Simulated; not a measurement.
# Charge state +1 of P_N in Be3N2 (P6_3/mmc), part 3 of 3

One charge state (+1) of a substitutional impurity in Be3N2 (P6_3/mmc), run in a cell of 120 host atoms with 1 N taken out and 1 P put in.

Plane-wave PAW DFT, PBEsol; relaxation and single points of a defect supercell at fixed charge in a uniform background.

So far. Step 3 (Single point on the relaxed structure): The largest moments in the atoms' spheres: P112 0.11, N54 0.06, N83 0.06, N57 0.03, N119 0.03, N118 0.03 μB.

### 4. One more run at this charge

Level of this step: plane-wave DFT, PBEsol; single point of a charged defect supercell on the structure relaxed with PBEsol, settings changed.

A result that moves with a numerical setting isn't converged in it, so settings are changed against the first run's last step.

qp1_M1.try0/input.yaml

```yaml
crystal:
  lattice:
    - [8.51188336, 4.91433815, 0.0]
    - [-8.51188336, 4.91433815, 0.0]
    - [0.0, 0.0, 9.71005664]
  atoms:
    - { symbol: Be, position: [-0.00173938, 0.33342454, 0.07761321] }
    - { symbol: Be, position: [0.16517616, 0.16533191, 0.07593707] }
    - { symbol: Be, position: [0.33290841, -0.00143141, 0.07760571] }
    - { symbol: Be, position: [-0.00228287, 0.1669524, 0.57912849] }
    - { symbol: Be, position: [0.1667555, -0.00202462, 0.57905208] }
    - { symbol: Be, position: [0.30804246, 0.3081663, 0.58457282] }
    - { symbol: Be, position: [-0.00117992, 0.16622618, 0.92246198] }
    - { symbol: Be, position: [0.16588747, -0.00094667, 0.92238406] }
    - { symbol: Be, position: [0.33542524, 0.33578573, 0.92225265] }
    - { symbol: Be, position: [-0.00315329, 0.33129631, 0.42080942] }
    - { symbol: Be, position: [0.16190861, 0.16220842, 0.41776035] }
    - { symbol: Be, position: [0.33124253, -0.00291929, 0.42081731] }
    - { symbol: Be, position: [-0.00103296, -0.00078394, 0.24682867] }
    - { symbol: Be, position: [0.16436121, 0.33103184, 0.2391366] }
    - { symbol: Be, position: [0.33074341, 0.16457243, 0.23979263] }
    - { symbol: Be, position: [0.00095021, 0.00122544, 0.75301221] }
    - { symbol: Be, position: [0.16494062, 0.33309229, 0.75748726] }
    - { symbol: Be, position: [0.33282891, 0.1652271, 0.75808896] }
    - { symbol: "N", position: [-5.211e-05, 0.00019693, 0.00030105] }
    - { symbol: "N", position: [0.16583, 0.33309414, 0.00102866] }
    - { symbol: "N", position: [0.33279112, 0.16605838, 0.00064673] }
    - { symbol: "N", position: [-6.097e-05, 0.0002349, 0.50029505] }
    - { symbol: "N", position: [0.15810181, 0.32925231, 0.50047882] }
    - { symbol: "N", position: [0.32901084, 0.15835316, 0.50024164] }
    - { symbol: "N", position: [-0.00094764, 0.3332038, 0.24873652] }
    - { symbol: "N", position: [0.16536375, 0.16561203, 0.24733841] }
    - { symbol: "N", position: [0.33290491, -0.00071255, 0.24873207] }
    - { symbol: "N", position: [-0.00078532, 0.16672878, 0.75142212] }
    - { symbol: "N", position: [0.16645311, -0.00051309, 0.75134787] }
    - { symbol: "N", position: [0.33001883, 0.33029205, 0.75314255] }
    - { symbol: Be, position: [0.00115276, 0.83416028, 0.07800202] }
    - { symbol: Be, position: [0.16641929, 0.66702261, 0.07804031] }
    - { symbol: Be, position: [0.33611623, 0.5003418, 0.07807406] }
    - { symbol: Be, position: [0.00314098, 0.66908792, 0.57954721] }
    - { symbol: Be, position: [0.1627254, 0.49924529, 0.58272689] }
    - { symbol: Be, position: [0.33220832, 0.83485297, 0.57938427] }
    - { symbol: Be, position: [0.00154865, 0.66709657, 0.92275892] }
    - { symbol: Be, position: [0.16615336, 0.5000265, 0.92417881] }
    - { symbol: Be, position: [0.33331668, 0.83388564, 0.92233095] }
    - { symbol: Be, position: [0.0021013, 0.83349554, 0.42131943] }
    - { symbol: Be, position: [0.16515578, 0.66782262, 0.42098693] }
    - { symbol: Be, position: [0.30247306, 0.49514516, 0.4140477] }
    - { symbol: Be, position: [0.00054182, 0.50013675, 0.24691713] }
    - { symbol: Be, position: [0.16667375, 0.83342602, 0.24783346] }
    - { symbol: Be, position: [0.33388844, 0.66855145, 0.24380358] }
    - { symbol: Be, position: [-0.00062503, 0.50032659, 0.75400196] }
    - { symbol: Be, position: [0.16676686, 0.83349337, 0.75300324] }
    - { symbol: Be, position: [0.33166291, 0.66629077, 0.75685871] }
    - { symbol: "N", position: [-4.919e-05, 0.5002227, 4.975e-05] }
    - { symbol: "N", position: [0.16684008, 0.83331625, 8.156e-05] }
    - { symbol: "N", position: [0.33324488, 0.66695154, 0.00012291] }
    - { symbol: "N", position: [-2.191e-05, 0.50023936, 0.50006598] }
    - { symbol: "N", position: [0.16735743, 0.8327907, 0.50009842] }
    - { symbol: "N", position: [0.33158721, 0.66859812, 0.50012112] }
    - { symbol: "N", position: [0.00067188, 0.83370421, 0.24902452] }
    - { symbol: "N", position: [0.16644102, 0.66689583, 0.24921126] }
    - { symbol: "N", position: [0.32936517, 0.49927324, 0.2475558] }
    - { symbol: "N", position: [0.00087256, 0.66725727, 0.75162952] }
    - { symbol: "N", position: [0.16600647, 0.49995325, 0.75283636] }
    - { symbol: "N", position: [0.3332964, 0.83373253, 0.75117248] }
    - { symbol: Be, position: [0.4999045, 0.33622171, 0.07796836] }
    - { symbol: Be, position: [0.66685296, 0.16678888, 0.07808314] }
    - { symbol: Be, position: [0.83375974, 0.00123134, 0.07791644] }
    - { symbol: Be, position: [0.49887614, 0.16311882, 0.58269369] }
    - { symbol: Be, position: [0.66892941, 0.00328173, 0.57954611] }
    - { symbol: Be, position: [0.83478241, 0.33267199, 0.57933455] }
    - { symbol: Be, position: [0.49985072, 0.16627723, 0.92415602] }
    - { symbol: Be, position: [0.66666902, 0.00199063, 0.92271985] }
    - { symbol: Be, position: [0.83345378, 0.33340528, 0.92226203] }
    - { symbol: Be, position: [0.49505292, 0.30294727, 0.41398283] }
    - { symbol: Be, position: [0.66745761, 0.16536533, 0.42103477] }
    - { symbol: Be, position: [0.83339983, 0.00257803, 0.42126632] }
    - { symbol: Be, position: [0.49984294, 0.00081629, 0.24587018] }
    - { symbol: Be, position: [0.66825079, 0.33413195, 0.24349056] }
    - { symbol: Be, position: [0.83317872, 0.16697864, 0.24754923] }
    - { symbol: Be, position: [0.5000581, -0.00036282, 0.75293865] }
    - { symbol: Be, position: [0.66600842, 0.33188402, 0.75677952] }
    - { symbol: Be, position: [0.83320458, 0.16703471, 0.7527195] }
    - { symbol: "N", position: [0.49996095, 0.00022117, 0.000546] }
    - { symbol: "N", position: [0.66670322, 0.33346814, 0.00019212] }
    - { symbol: "N", position: [0.83303385, 0.16713373, 0.00020437] }
    - { symbol: "N", position: [0.49995304, 0.00022578, 0.50048746] }
    - { symbol: "N", position: [0.66833712, 0.33186242, 0.5001986] }
    - { symbol: "N", position: [0.83258792, 0.16764538, 0.50019779] }
    - { symbol: "N", position: [0.49899954, 0.32959788, 0.24745014] }
    - { symbol: "N", position: [0.66661358, 0.1667187, 0.24924087] }
    - { symbol: "N", position: [0.8334734, 0.00096274, 0.24896927] }
    - { symbol: "N", position: [0.49966709, 0.16625085, 0.75282213] }
    - { symbol: "N", position: [0.66697964, 0.0011561, 0.75162556] }
    - { symbol: "N", position: [0.83346582, 0.33357633, 0.75112118] }
    - { symbol: Be, position: [0.50017725, 0.833894, 0.07619992] }
    - { symbol: Be, position: [0.66441342, 0.66480153, 0.07814585] }
    - { symbol: Be, position: [0.83382668, 0.50033828, 0.07620534] }
    - { symbol: Be, position: [0.50509571, 0.69762982, 0.58631684] }
    - { symbol: Be, position: [0.69728143, 0.50510721, 0.58635573] }
    - { symbol: Be, position: [0.83777125, 0.83822376, 0.58261992] }
    - { symbol: Be, position: [0.49983694, 0.66397085, 0.92226269] }
    - { symbol: Be, position: [0.66392206, 0.50026972, 0.92238031] }
    - { symbol: Be, position: [0.83497908, 0.83506817, 0.92443462] }
    - { symbol: Be, position: [0.50090463, 0.83759823, 0.41770113] }
    - { symbol: Be, position: [0.69193308, 0.69206078, 0.41586471] }
    - { symbol: Be, position: [0.83708137, 0.50123928, 0.41764754] }
    - { symbol: Be, position: [0.50114936, 0.50135555, 0.26910304] }
    - { symbol: Be, position: [0.66709067, 0.83523739, 0.24334928] }
    - { symbol: Be, position: [0.83493049, 0.66733073, 0.24244138] }
    - { symbol: Be, position: [0.49873951, 0.49902462, 0.73119316] }
    - { symbol: Be, position: [0.66910279, 0.83582556, 0.76161815] }
    - { symbol: Be, position: [0.83556657, 0.66941726, 0.76059799] }
    - { symbol: "N", position: [0.49995109, 0.50022981, 0.00020291] }
    - { symbol: "N", position: [0.66708021, 0.83434974, -0.0008615] }
    - { symbol: "N", position: [0.83409384, 0.66736102, -0.00033909] }
    - { symbol: P, position: [0.49989385, 0.50014659, 0.5001801] }
    - { symbol: "N", position: [0.67092306, 0.84206081, 0.49976564] }
    - { symbol: "N", position: [0.84173824, 0.6711275, 0.50011206] }
    - { symbol: "N", position: [0.50023736, 0.83418685, 0.24756455] }
    - { symbol: "N", position: [0.66984905, 0.67012087, 0.24728339] }
    - { symbol: "N", position: [0.83389395, 0.50049559, 0.24753977] }
    - { symbol: "N", position: [0.50089845, 0.67078899, 0.75281602] }
    - { symbol: "N", position: [0.6705338, 0.50115047, 0.75287359] }
    - { symbol: "N", position: [0.8345395, 0.83481556, 0.75303825] }
  host:
    repeats: [2, 2, 1]
    atoms:
      - { symbol: Be, position: [0.0, 0.66666667, 0.07824696] }
      - { symbol: Be, position: [0.33333333, 0.33333333, 0.07824696] }
      # ... 28 more atoms of the perfect host
total_charge: 1
basis:
  ecutwfc: "600 eV"
  xc_grid: 2
  ecutrho_ratio: 12
hamiltonian:
  xc: pbesol
kpoints:
  mp_grid: { grid: [1, 1, 1], shift: [0.25, 0.25, 0.25] }
magnetization:
  spin_polarized: true
  initial_magnetization: 1
  spin_locking: { lock_magnetization: hard }
scf:
  occupations: { method: fixed }
  eigensolver: { kind: davidson }
  max_iter: 100
output:
  forces: true
  eigenvalues: true
  charged_corrections:
    epsilon: [4.54, 4.54, 5.47]
    static_epsilon: [11.71, 11.71, 32.82]
    defect_position: [0.5, 0.5, 0.5]
```

On the command line:

```
dft run input.yaml --threads 4 --pin off --max-ram 7536MiB --backend cpu --events-out ev --progress --plain --runs-dir out
```

Numbers of over 12 decimals in the logs are rounded to 6 here.

Output:

```text
[...]
davidson cushion auto → on  (no smearing: the cushion is to keep the highest requested band from converging to the state above it; pin scf.eigensolver.cushion to override)
Crystal: 120 atoms, lattice volume = 812.349 Å³
Basis set: ecut = 600 eV, 27111 PW (Γ), exchange–correlation on 288×288×270 points (8 copies of the dense FFT grid, shifted against one another)
Bands: 312, of which v1, the nominal top of the filled ones, is band 192 counted from 1 (191 counted from 0)
Symmetry: 1 space group operations
[...]
k-points: 1
[...]
Starting moments: Σ|m| = 1 μB on 120 of 120 sites
[...]
SCF iter  11: F=-25172.324520 eV  HF=-25172.324520 eV  |F-HF|=7.14e-9  |Δ(HF+E_count)|=   7.63e-8  Δρ=6.86e-7 (↑6.46e-7 ↓6.86e-7)  dr2=1.37e-8  dr2_m=6.33e-11  M=1.000 μB ∫|m|=1.102 μB  ethr=1.01e-10  ⟨swp⟩=4.0  Hψ=1611  notcnv=0
SCF 1 converged in 11 iterations: F = -25172.324520 eV  dr2 = 1.37e-8
  Residual-converged pass: ⟨swp⟩=2.0  Hψ=1140  notcnv=0  max |occ|·‖R‖ = 5.6e-6 eV (tolerance 6.7e-6 eV)  dr2=1.41e-8  dr2_m=6.31e-11  dr2_onsite=8.19e-10  max |Δocc| = 0.0e0
[...]
SCF converged after 11 iterations
[...]
Magnetization: 1.0000 μB (192.0000 up, 191.0000 down)
Absolute magnetization: 1.1041 μB (∫|ρ↑−ρ↓|, with the PAW one-centre terms)
[...]
Per-site moments (μB) at R_I (Å): [(-1.0531857198304786e-5, 0.685427), (-4.9468457754817044e-5, 0.686531), (-1.094850856708011e-5, 0.685435), [... 117 left out ...]
Free energy (F): -25172.324520 eV
[...]
Internal energy: -25172.324520 eV  (E = F + TS)
E sigma→0 (E₀):  -25172.324520 eV
Fermi energy:    8.046030 (↑ 8.046030, ↓ 7.913119) eV
[...]
--- Forces (eV/Å), atoms counted from 1 ---
  atom   1  Be     0.00030444    -0.00274110    -0.00245795
  atom   2  Be    -0.00115848     0.00151447    -0.00277034
  [... 3 atoms left out ...]
  atom   6  Be     0.00026211    -0.00920640     0.00170669
  [... 35 atoms left out ...]
  atom  42  Be     0.00429181     0.00675730    -0.00072094
  [... 27 atoms left out ...]
  atom  70  Be    -0.00221620     0.00519402    -0.00062331
  [... 12 atoms left out ...]
  atom  83  N      0.00473423    -0.00226216    -0.00097760
  [... 10 atoms left out ...]
  atom  94  Be    -0.00114230    -0.00467204    -0.00024564
  atom  95  Be    -0.00459685    -0.00694153     0.00153538
  [... 5 atoms left out ...]
  atom 101  Be     0.00108279     0.00528528    -0.00252829
  [... 1 atom left out ...]
  atom 103  Be    -0.00258885     0.00098325    -0.00049969
  [... 2 atoms left out ...]
  atom 106  Be     0.00111012    -0.00135448     0.00272561
  [... 5 atoms left out ...]
  atom 112  P     -0.00358603     0.00567397     0.00073925
  [... 8 atoms left out ...]
  max |Σ_I F_I| component: 4.09e-7 eV/Å
[...]
--- Band table (eV) ---
[...]
```

Run time: 3.6 min. Hardware: 4 threads of Arm Neoverse V1, shared host; peak memory 5.6 GiB; 14 min of CPU time.

The change under test: basis.ecutrho_ratio = 12, scf.eigensolver.kind = "davidson" and basis.ecutwfc = "600 eV" (was 420). Keys that steer the run, such as step limits, occupations and the start, can differ too, as the input shows.

The energy moves by -0.228 eV against the sound run on this structure.

From the caveats of place-levels on the PBEsol run of this state at a 2×2×2 shifted mesh, each cut to its opening words:

- charge +1 (1 μB): it parts from the run at its places by a charge that spreads by about 1.8 Å along one vector (1.5 Å or more is wide), by its potential at epsilon [4.54, 4.54, [...]

### 5. Results

```json
{"charge": "+1", "total moment": "1.00 μB, locked in the input", "energy gained in the first finished relaxation of this state as set up": "6.94 eV, from the randomly displaced start", "largest displacement from the ideal sites": "0.29 Å", "neighbours of P112": "Be 2.06, Be 2.06, Be 2.09, Be 2.09, Be 2.09, Be 2.09 Å", "move of P112 off its site": "0.00 Å", "states at the filling edge": "filled in part", "largest moment in an atom's sphere": "0.11 μB on P112"}
```

At charge +1 the cell relaxes by 6.94 eV from its start (a figure that depends in part on that start) in its first finished relaxation; after the last one (PBEsol) atoms stand up to 0.29 Å from the ideal sites. place-levels (PBEsol) holds charge +1 at 1 μB, and puts (+1/0) at -0.02 eV above the valence top, with a gap of 3.25 eV. The energy fell by 6.940 eV from the randomly displaced start; against the sites as typed, Be42 ends farthest off, by 0.29 Å, once the mean shift is taken out. Against a neutral run at the same places, place-levels reads the difference in charge as wide (1.76 Å where it is widest against the cell, wide from 1.47 Å); the carrier so read can be that of either run. Under PBEsol at a 2×2×2 shifted mesh, some levels at the filling edge are filled in part, under a smearing of 0.01 eV. Keep in mind: PBEsol makes the gap too small and tends to spread out bound carriers.

[Logs are printed without paths, hosts, clocks, repeated set-up lines and the standing remarks that a program may print on its own settings, such as how far it seeks lower states.]

[Hosts, paths, dates, database ids (printed as entryN), source tags and the programs' standing remarks are cut or masked in the printed files.]

[A defect's name tells the site on which it was built; relaxed atoms can leave that site.]

[For some hosts the program warned that the k-mesh of the response run may be too coarse for force constants and the static dielectric constant; such warnings are not shown here.]
